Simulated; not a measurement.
# hcp Co(0001) / hcp Ru(0001) interface: transmission and 2AR, part 3 of 3

Wanted: 2AR for the hcp Co(0001) / hcp Ru(0001) interface, at several levels. Experiment: current-perpendicular-to-plane resistances of sputtered multilayers at 4.2 K give 2AR* = 1 fΩ m² and a spin-asymmetry γ = -0.2 (J. Bass, CPP magnetoresistance of magnetic multilayers: a critical review, arXiv:1511.07387 (2015), Table 13). Those interfaces are textured, rough and intermixed over some layers.

unnamed code; plane-wave DFT, PBE, PAW files, collinear spin; ballistic transport by layer matching (Landauer), zero bias (the session's first sound run).

So far, absolute magnetization (μB): step 2 (transmission: PBE) 21.2; step 6 (LDA) 19.7; step 8 (r2SCAN, cutoff 500 eV) 25.5.

### 10. Transmission: PBE on the lower metal's lattice, k-mesh 17×17×1, in plane spacing 2.5054 Å

The common lattice is now the lower metal's own, which puts all the misfit on the upper one. To save time only the energies from -0.06 to 0.06 eV are solved. The mesh is 56×56 and the cutoff, the files' own for this level, 420 eV.

This step: plane-wave DFT, PBE, PAW files, collinear spin; ballistic transport by layer matching (Landauer), zero bias.

The cell differs from the one that the last finished run ended in (a 2.606 → 2.505 Å, b 2.606 → 2.505 Å, c 50.390 → 54.502 Å).

input.yaml reads:

```yaml
crystal:
  lattice:
    - [2.5054, 0.0, 0.0]
    - [-1.2527, 2.1697400466, 0.0]
    - [0.0, 0.0, 54.5015401793]
  atoms:
    - { symbol: Co, position: [0.0, 0.0, 0.0183481053], spin: 2.0 }
    - { symbol: Co, position: [0.3333333333, 0.6666666667, 0.0558635589], spin: 2.0 }
    - { symbol: Co, position: [0.0, 0.0, 0.0933790125], spin: 2.0 }
    - { symbol: Co, position: [0.3333333333, 0.6666666667, 0.130894466], spin: 2.0 }
    - { symbol: Co, position: [0.0, 0.0, 0.1684099196], spin: 2.0 }
    - { symbol: Co, position: [0.3333333333, 0.6666666667, 0.2059253732], spin: 2.0 }
    - { symbol: Co, position: [0.0, 0.0, 0.2434408267], spin: 2.0 }
    - { symbol: Co, position: [0.3333333333, 0.6666666667, 0.2809562803], spin: 2.0 }
    - { symbol: Co, position: [0.0, 0.0, 0.3184717339], spin: 2.0 }
    - { symbol: Co, position: [0.3333333333, 0.6666666667, 0.3559871874], spin: 2.0 }
    - { symbol: Co, position: [0.0, 0.0, 0.393502641], spin: 2.0 }
    - { symbol: Co, position: [0.3333333333, 0.6666666667, 0.4310180946], spin: 2.0 }
    - { symbol: Ru, position: [0.0, 0.0, 0.4726847613] }
    - { symbol: Ru, position: [0.3333333333, 0.6666666667, 0.518502641] }
    - { symbol: Ru, position: [0.0, 0.0, 0.5643205208] }
    - { symbol: Ru, position: [0.3333333333, 0.6666666667, 0.6101384005] }
    - { symbol: Ru, position: [0.0, 0.0, 0.6559562803] }
    - { symbol: Ru, position: [0.3333333333, 0.6666666667, 0.7017741601] }
    - { symbol: Ru, position: [0.0, 0.0, 0.7475920398] }
    - { symbol: Ru, position: [0.3333333333, 0.6666666667, 0.7934099196] }
    - { symbol: Ru, position: [0.0, 0.0, 0.8392277994] }
    - { symbol: Ru, position: [0.3333333333, 0.6666666667, 0.8850456791] }
    - { symbol: Ru, position: [0.0, 0.0, 0.9308635589] }
    - { symbol: Ru, position: [0.3333333333, 0.6666666667, 0.9766814387] }
magnetization:
  spin_polarized: true
kpoints:
  mp_grid: { grid: [17, 17, 1] }
hamiltonian:
  xc: pbe
scf:
  occupations: { method: fermi_dirac, width: 0.1 }
output:
  transmission:
    leads: [[5, 7], [17, 19]]
    kmesh: [56, 56]
    e_range: [-0.06, 0.06]
    de: 0.04
  write_potential: true
  write_density: true
  volumetric_format: npy
```

Command:

```console
$ dft run input.yaml --threads 4 --pin off --max-ram 15360MiB --backend cpu --events-out ev --progress --plain --runs-dir out
```

Numbers of over 12 decimals in the logs are rounded to 6 here.

The program printed:

```text
[...]
Crystal: 24 atoms, lattice volume = 296.274 Å³
Basis set: ecut = 420 eV, 5769 PW (Γ)
Bands: 252, of which v1, the nominal top of the filled ones, is band 198 counted from 1 (197 counted from 0)
Symmetry: 12 space group operations
[...]
k-points: 33 of 289
[...]
Starting moments: Σ|m| = 24 μB on 12 of 24 sites
[...]
SCF iter   1: F=—  HF=-132049.915445 eV  |F-HF|=—  |Δ(HF+E_count)|=         —  Δρ=6.02e-2 (↑6.02e-2 ↓5.82e-2)  dr2=6.96e2  dr2_m=6.58e-1  M=19.110 μB ∫|m|=20.127 μB  β_m=0.30  ethr=3.10e-3  ⟨swp⟩=4.8  Hψ=49705  notcnv=0  defer=630
[...]
SCF iter  27: F=-132050.408152 eV  HF=-132050.408152 eV  |F-HF|=5.92e-8  |Δ(HF+E_count)|=  6.40e-10  Δρ=2.33e-6 (↑1.09e-6 ↓2.33e-6)  dr2=6.13e-8  dr2_m=2.15e-9  M=19.405 μB ∫|m|=21.667 μB  ethr=2.53e-11  ⟨swp⟩=7.9  Hψ=49267  notcnv=0
SCF 1 converged in 27 iterations: F = -132050.408152 eV  dr2 = 6.13e-8
[...]
transmission: 3016 of 30160 steps passed
transmission: 6032 of 30160 steps passed
[...]
transmission: 30160 of 30160 steps passed
SCF converged after 27 iterations
Magnetization: 19.4049 μB (207.7024 up, 188.2976 down)
Absolute magnetization: 21.6773 μB (∫|ρ↑−ρ↓|, with the PAW one-centre terms)
[...]
Per-site moments (μB) at R_I (Å): [(1.611135, 1.033141), (1.724759, 1.033141), (1.712606, 1.033141), (1.716355, 1.033141), (1.713779, 1.033141), (1.714151, 1.033141), (1.714151, 1.033141), (1.713779, 1.033141), (1.716355, 1.033141), (1.712606, 1.033141), (1.724759, 1.033141), (1.611135, 1.033141), (-0.0094994, 1.033477), (-0.018604, 1.033477), (0.00411794, 1.033477), (-0.012359, 1.033477), (0.00269172, 1.033477), (0.00295854, 1.033477), (0.00295854, 1.033477), (0.00269172, 1.033477), (-0.012359, 1.033477), (0.00411794, 1.033477), (-0.018604, 1.033477), (-0.0094994, 1.033477)]
Free energy (F): -132050.408152 eV
[...]
Internal energy: -132049.538685 eV  (E = F + TS)
E sigma→0 (E₀):  -132049.973418 eV
Entropy (-TS):   -0.869467 eV (-36.228 meV/atom)
Fermi energy:    21.155538 eV
[...]
--- Band table (eV; the first three rows and the last of 66) ---
  k-point 0 ↑: bands = [... 194 lower, 19.6045, 19.6832, 19.7419, 19.7459, 19.7459, 19.8813, 19.8813, 19.9979, ... 50 higher]
  k-point 1 ↑: bands = [... 194 lower, 19.4719, 19.5893, 19.5954, 19.6359, 19.6466, 19.7230, 19.7342, 19.7694, ... 50 higher]
  k-point 2 ↑: bands = [... 194 lower, 19.3439, 19.3523, 19.4195, 19.4620, 19.5643, 19.6183, 19.7128, 19.7990, ... 50 higher]
  k-point 32 ↓: bands = [... 194 lower, 21.7531, 21.7657, 21.8738, 21.9063, 21.9675, 21.9843, 21.9897, 22.0364, ... 50 higher]
--- Transmission ---
  basis      : 55 plane waves across, 52 finite elements along
  points     : 290, standing for a mesh of 56 x 56
[...]
channels       : 5.816327e-1 up, 1.296875e0 down
[...]
slowest decay  : 0.0560 /Å at (0.1786, 0.1071)
[...]
channels       : 1.755421e0 up, 1.745855e0 down
[...]
slowest decay  : 0.0085 /Å at (0.2321, 0.0893)
  junction   : crystal 0 to crystal 1, 12.94 to 35.20 Å
    transmission   : 4.568065e-1 up, 8.493466e-1 down
[...]
```

The job ended after 6.5 min (4 threads of Arm Neoverse V1, shared host; peak memory 4 GiB; 25 min of CPU time).

This step gave:

```yaml
free_energy: -132050.4082 eV
energy_at_zero_smearing: -132049.9734 eV
fermi_energy: 21.16 eV
magnetization: 19.40 μB
absolute_magnetization: 21.68 μB
cell_area: 5.436 Å²
step_of_the_lead_s_potential: 2.3 meV
step_of_the_upper_lead_s_potential: 3.6 meV
```

Per spin. The transmission, zone mean by energy, zero at the Fermi level:

| energy (eV) | T up | T down |
| --- | --- | --- |
| -0.0600 | 0.440 | 0.839 |
| -0.0200 | 0.457 | 0.849 |
| 0.0200 | 0.457 | 0.848 |
| 0.0600 | 0.477 | 0.879 |

Nearest the Fermi level spin up passes 0.457 of 0.582 channels of the lower lead and spin down 0.849 of 1.30.

### 11. Resistance: PBE on the lower metal's lattice

This step: plane-wave DFT, PBE, PAW files, collinear spin; ballistic transport by layer matching (Landauer), zero bias; specific resistance of one interface, 1/T less the mean of the leads' 1/N.

Numbers from this step:

| Item | Value |
| --- | --- |
| area resistance | 0.4747 fΩ m² |
| T over the leads' mean channel count | 0.4867 |
| spin asymmetry γ | -0.3518 (R down - R up) / (R down + R up) |
| twice the interface resistance (2AR, or 2AR* for magnets) | 1.083 fΩ m² |

2AR*, the mean of the two spins' resistances, is 1.08 fΩ m² here, against 1.85 in the first run; 48.7 % of the two leads' mean channel count pass, 50.3 % before.

### 12. Transmission: PBE on the upper metal's lattice, in plane spacing 2.7058 Å, lattice of Ru

And the upper metal's lattice, which puts it on the lower one. To save time only the energies from -0.06 to 0.06 eV are solved. The mesh is 52×52 and the cutoff, the files' own for this level, 420 eV.

This step: plane-wave DFT, PBE, PAW files, collinear spin; ballistic transport by layer matching (Landauer), zero bias.

The cell differs from the one that the last finished run ended in (a 2.505 → 2.706 Å, b 2.505 → 2.706 Å, c 54.502 → 46.727 Å).

input.yaml reads:

```yaml
crystal:
  lattice:
    - [2.7058, 0.0, 0.0]
    - [-1.3529, 2.3432915376, 0.0]
    - [0.0, 0.0, 46.7273913804]
  atoms:
    - { symbol: Co, position: [0.0, 0.0, 0.0214007239], spin: 2.0 }
    - { symbol: Co, position: [0.3333333333, 0.6666666667, 0.0589161774], spin: 2.0 }
    - { symbol: Co, position: [0.0, 0.0, 0.096431631], spin: 2.0 }
    - { symbol: Co, position: [0.3333333333, 0.6666666667, 0.1339470846], spin: 2.0 }
    - { symbol: Co, position: [0.0, 0.0, 0.1714625381], spin: 2.0 }
    - { symbol: Co, position: [0.3333333333, 0.6666666667, 0.2089779917], spin: 2.0 }
    - { symbol: Co, position: [0.0, 0.0, 0.2464934453], spin: 2.0 }
    - { symbol: Co, position: [0.3333333333, 0.6666666667, 0.2840088988], spin: 2.0 }
    - { symbol: Co, position: [0.0, 0.0, 0.3215243524], spin: 2.0 }
    - { symbol: Co, position: [0.3333333333, 0.6666666667, 0.359039806], spin: 2.0 }
    - { symbol: Co, position: [0.0, 0.0, 0.3965552596], spin: 2.0 }
    - { symbol: Co, position: [0.3333333333, 0.6666666667, 0.4340707131], spin: 2.0 }
    - { symbol: Ru, position: [0.0, 0.0, 0.4757373798] }
    - { symbol: Ru, position: [0.3333333333, 0.6666666667, 0.5215552596] }
    - { symbol: Ru, position: [0.0, 0.0, 0.5673731393] }
    - { symbol: Ru, position: [0.3333333333, 0.6666666667, 0.6131910191] }
    - { symbol: Ru, position: [0.0, 0.0, 0.6590088988] }
    - { symbol: Ru, position: [0.3333333333, 0.6666666667, 0.7048267786] }
    - { symbol: Ru, position: [0.0, 0.0, 0.7506446584] }
    - { symbol: Ru, position: [0.3333333333, 0.6666666667, 0.7964625381] }
    - { symbol: Ru, position: [0.0, 0.0, 0.8422804179] }
    - { symbol: Ru, position: [0.3333333333, 0.6666666667, 0.8880982977] }
    - { symbol: Ru, position: [0.0, 0.0, 0.9339161774] }
    - { symbol: Ru, position: [0.3333333333, 0.6666666667, 0.9797340572] }
magnetization:
  spin_polarized: true
kpoints:
  mp_grid: { grid: [16, 16, 1] }
hamiltonian:
  xc: pbe
scf:
  occupations: { method: fermi_dirac, width: 0.1 }
output:
  transmission:
    leads: [[5, 7], [17, 19]]
    kmesh: [52, 52]
    e_range: [-0.06, 0.06]
    de: 0.04
  write_potential: true
  write_density: true
  volumetric_format: npy
```

The program printed:

```text
[...]
Crystal: 24 atoms, lattice volume = 296.274 Å³
Basis set: ecut = 420 eV, 5875 PW (Γ)
Bands: 252, of which v1, the nominal top of the filled ones, is band 198 counted from 1 (197 counted from 0)
Symmetry: 12 space group operations
[...]
k-points: 30 of 256
[...]
Starting moments: Σ|m| = 24 μB on 12 of 24 sites
[...]
SCF iter   1: F=—  HF=-132053.688073 eV  |F-HF|=—  |Δ(HF+E_count)|=         —  Δρ=6.75e-2 (↑6.75e-2 ↓6.20e-2)  dr2=6.15e2  dr2_m=1.71e0  M=18.066 μB ∫|m|=19.073 μB  β_m=0.30  ethr=3.10e-3  ⟨swp⟩=4.6  Hψ=44857  notcnv=0  defer=632
[...]
SCF iter  23: F=-132055.194264 eV  HF=-132055.194264 eV  |F-HF|=2.71e-8  |Δ(HF+E_count)|=   1.02e-9  Δρ=6.88e-7 (↑3.26e-7 ↓6.88e-7)  dr2=2.72e-8  dr2_m=1.23e-10  M=18.492 μB ∫|m|=20.472 μB  ethr=2.22e-11  ⟨swp⟩=9.3  Hψ=35602  notcnv=0
SCF 1 converged in 23 iterations: F = -132055.194264 eV  dr2 = 2.72e-8
[...]
transmission: 2321 of 23184 steps passed
transmission: 4637 of 23184 steps passed
[...]
transmission: 23184 of 23184 steps passed
SCF converged after 23 iterations
Magnetization: 18.4918 μB (207.2459 up, 188.7541 down)
Absolute magnetization: 20.4816 μB (∫|ρ↑−ρ↓|, with the PAW one-centre terms)
[...]
Per-site moments (μB) at R_I (Å): [(1.353605, 0.968581), (1.642186, 0.968581), (1.660245, 0.968581), (1.663771, 0.968581), (1.665445, 0.968581), (1.666538, 0.968581), (1.666538, 0.968581), (1.665445, 0.968581), (1.663771, 0.968581), (1.660245, 0.968581), (1.642186, 0.968581), (1.353605, 0.968581), (-0.00206258, 1.029695), (-0.044481, 1.093251), (0.010199, 1.093251), (-0.00098971, 1.093251), (-0.00618484, 1.093251), (0.0033325, 1.093251), (0.0033325, 1.093251), (-0.00618484, 1.093251), (-0.00098971, 1.093251), (0.010199, 1.093251), (-0.044481, 1.093251), (-0.00206258, 1.029695)]
Free energy (F): -132055.194264 eV
[...]
Internal energy: -132054.344459 eV  (E = F + TS)
E sigma→0 (E₀):  -132054.769361 eV
Entropy (-TS):   -0.849805 eV (-35.409 meV/atom)
Fermi energy:    21.165759 eV
[...]
--- Band table (eV; the first three rows and the last of 60) ---
  k-point 0 ↑: bands = [... 194 lower, 19.8085, 19.9048, 19.9048, 19.9797, 19.9797, 20.2073, 20.2073, 20.2413, ... 50 higher]
  k-point 1 ↑: bands = [... 194 lower, 19.7138, 19.8608, 19.8814, 19.9445, 19.9705, 20.1773, 20.1804, 20.1946, ... 50 higher]
  k-point 2 ↑: bands = [... 194 lower, 19.6268, 19.7184, 19.7461, 19.8155, 19.8667, 19.9139, 19.9248, 19.9449, ... 50 higher]
  k-point 29 ↓: bands = [... 194 lower, 22.0080, 22.0346, 22.0734, 22.0901, 22.1328, 22.1388, 22.1903, 22.2193, ... 50 higher]
--- Transmission ---
  basis      : 55 plane waves across, 46 finite elements along
  points     : 252, standing for a mesh of 52 x 52
[...]
channels       : 7.148669e-1 up, 1.632396e0 down
[...]
slowest decay  : 0.0094 /Å at (0.0577, 0.0385)
[...]
channels       : 1.397929e0 up, 1.397929e0 down
[...]
slowest decay  : 0.0532 /Å at (0.3077, 0.0000)
  junction   : crystal 0 to crystal 1, 11.34 to 30.42 Å
    transmission   : 3.596776e-1 up, 9.386544e-1 down
[...]
```

Wall time 6 min (4 threads); peak memory 3.8 GiB.

Numbers from this step:

| Quantity | Value |
| --- | --- |
| free energy | -132055.1943 eV |
| energy at zero smearing | -132054.7694 eV |
| Fermi energy | 21.17 eV |
| magnetization | 18.49 μB |
| absolute magnetization | 20.48 μB |
| cell area | 6.340 Å² |
| step of the lead's potential | 2.9 meV |
| step of the upper lead's potential | 3.9 meV |

Per spin. The transmission, zone mean by energy, zero at the Fermi level:

```csv
energy (eV),T up,T down
-0.0600,0.364,0.949
-0.0200,0.360,0.939
0.0200,0.365,0.928
0.0600,0.368,0.945
```

Nearest the Fermi level spin up passes 0.360 of 0.715 channels of the lower lead and spin down 0.939 of 1.63.

### 13. Resistance: PBE on the upper metal's lattice

This step: plane-wave DFT, PBE, PAW files, collinear spin; ballistic transport by layer matching (Landauer), zero bias; specific resistance of one interface, 1/T less the mean of the leads' 1/N.

This step gave:

```yaml
area_resistance: 0.5309 fΩ m²
t_over_the_leads_mean_channel_count: 0.5064
spin_asymmetry_gamma: -0.6161 (R down - R up) / (R down + R up)
twice_the_interface_resistance_2ar_or_2ar_star_for_magnets: 1.712 fΩ m²
```

2AR*, the mean of the two spins' resistances, is 1.71 fΩ m² here, against 1.85 in the first run; 50.6 % of the two leads' mean channel count pass, 50.3 % before.

### 14. What came out

```
2AR*, PBE                                                           : 1.85 fΩ m²
spin asymmetry γ, PBE                                               : -0.631
2AR*, LDA                                                           : 1.83 fΩ m²
spin asymmetry γ, LDA                                               : -0.681
2AR*, r2SCAN                                                        : 1.94 fΩ m²
spin asymmetry γ, r2SCAN                                            : -0.389
2AR*, PBE on the lower metal's lattice                              : 1.08 fΩ m²
spin asymmetry γ, PBE on the lower metal's lattice                  : -0.352
2AR*, PBE on the upper metal's lattice                              : 1.71 fΩ m²
spin asymmetry γ, PBE on the upper metal's lattice                  : -0.616
twice the interface resistance (2AR, or 2AR* for magnets), measured : 1 fΩ m² at 4.2 K (measured, sputtered multilayers; J. Bass, CPP magnetoresistance of magnetic multilayers: a critical review, arXiv:1511.07387 (2015), Table 13)
spin asymmetry γ, measured                                          : -0.2 at 4.2 K (measured, sputtered multilayers; J. Bass, CPP magnetoresistance of magnetic multilayers: a critical review, arXiv:1511.07387 (2015), Table 13)
```

In words: One interface gives 2AR* = 1.85 fΩ m² (PBE). The functionals span 1.83 to 1.94 fΩ m². A mesh a third as fine gives 1.84 against 1.85 fΩ m². The misfit of 7.7 % is shared out in plane at constant volume, which leaves both metals far from their own cubic or hexagonal shape; the values belong to these strained forms. With a misfit of 7.7 %, the choice of the common lattice gives 1.08 on the lower metal's and 1.71 fΩ m² on the upper one's. Against the measured 1 fΩ m², PBE gives 1.85, a ratio of 1.8: a clear miss. A misfit of 7.7 % forced into one lattice distorts both Fermi surfaces, while real films relax by dislocations. The computed spin asymmetry is -0.63 against -0.2, the same sign. The formula assumes diffuse scattering between interfaces; layers sit on ideal sites at each metal's own atomic volume. One magnetic start was tried, and the two spins conduct in parallel without mixing.

[Logs are printed without paths, hosts, clocks, repeated set-up lines and the standing remarks that a program may print on its own settings, such as how far it seeks lower states.]

[Hosts, paths, dates, database ids (printed as entryN), source tags and the programs' standing remarks are cut or masked in the printed files.]
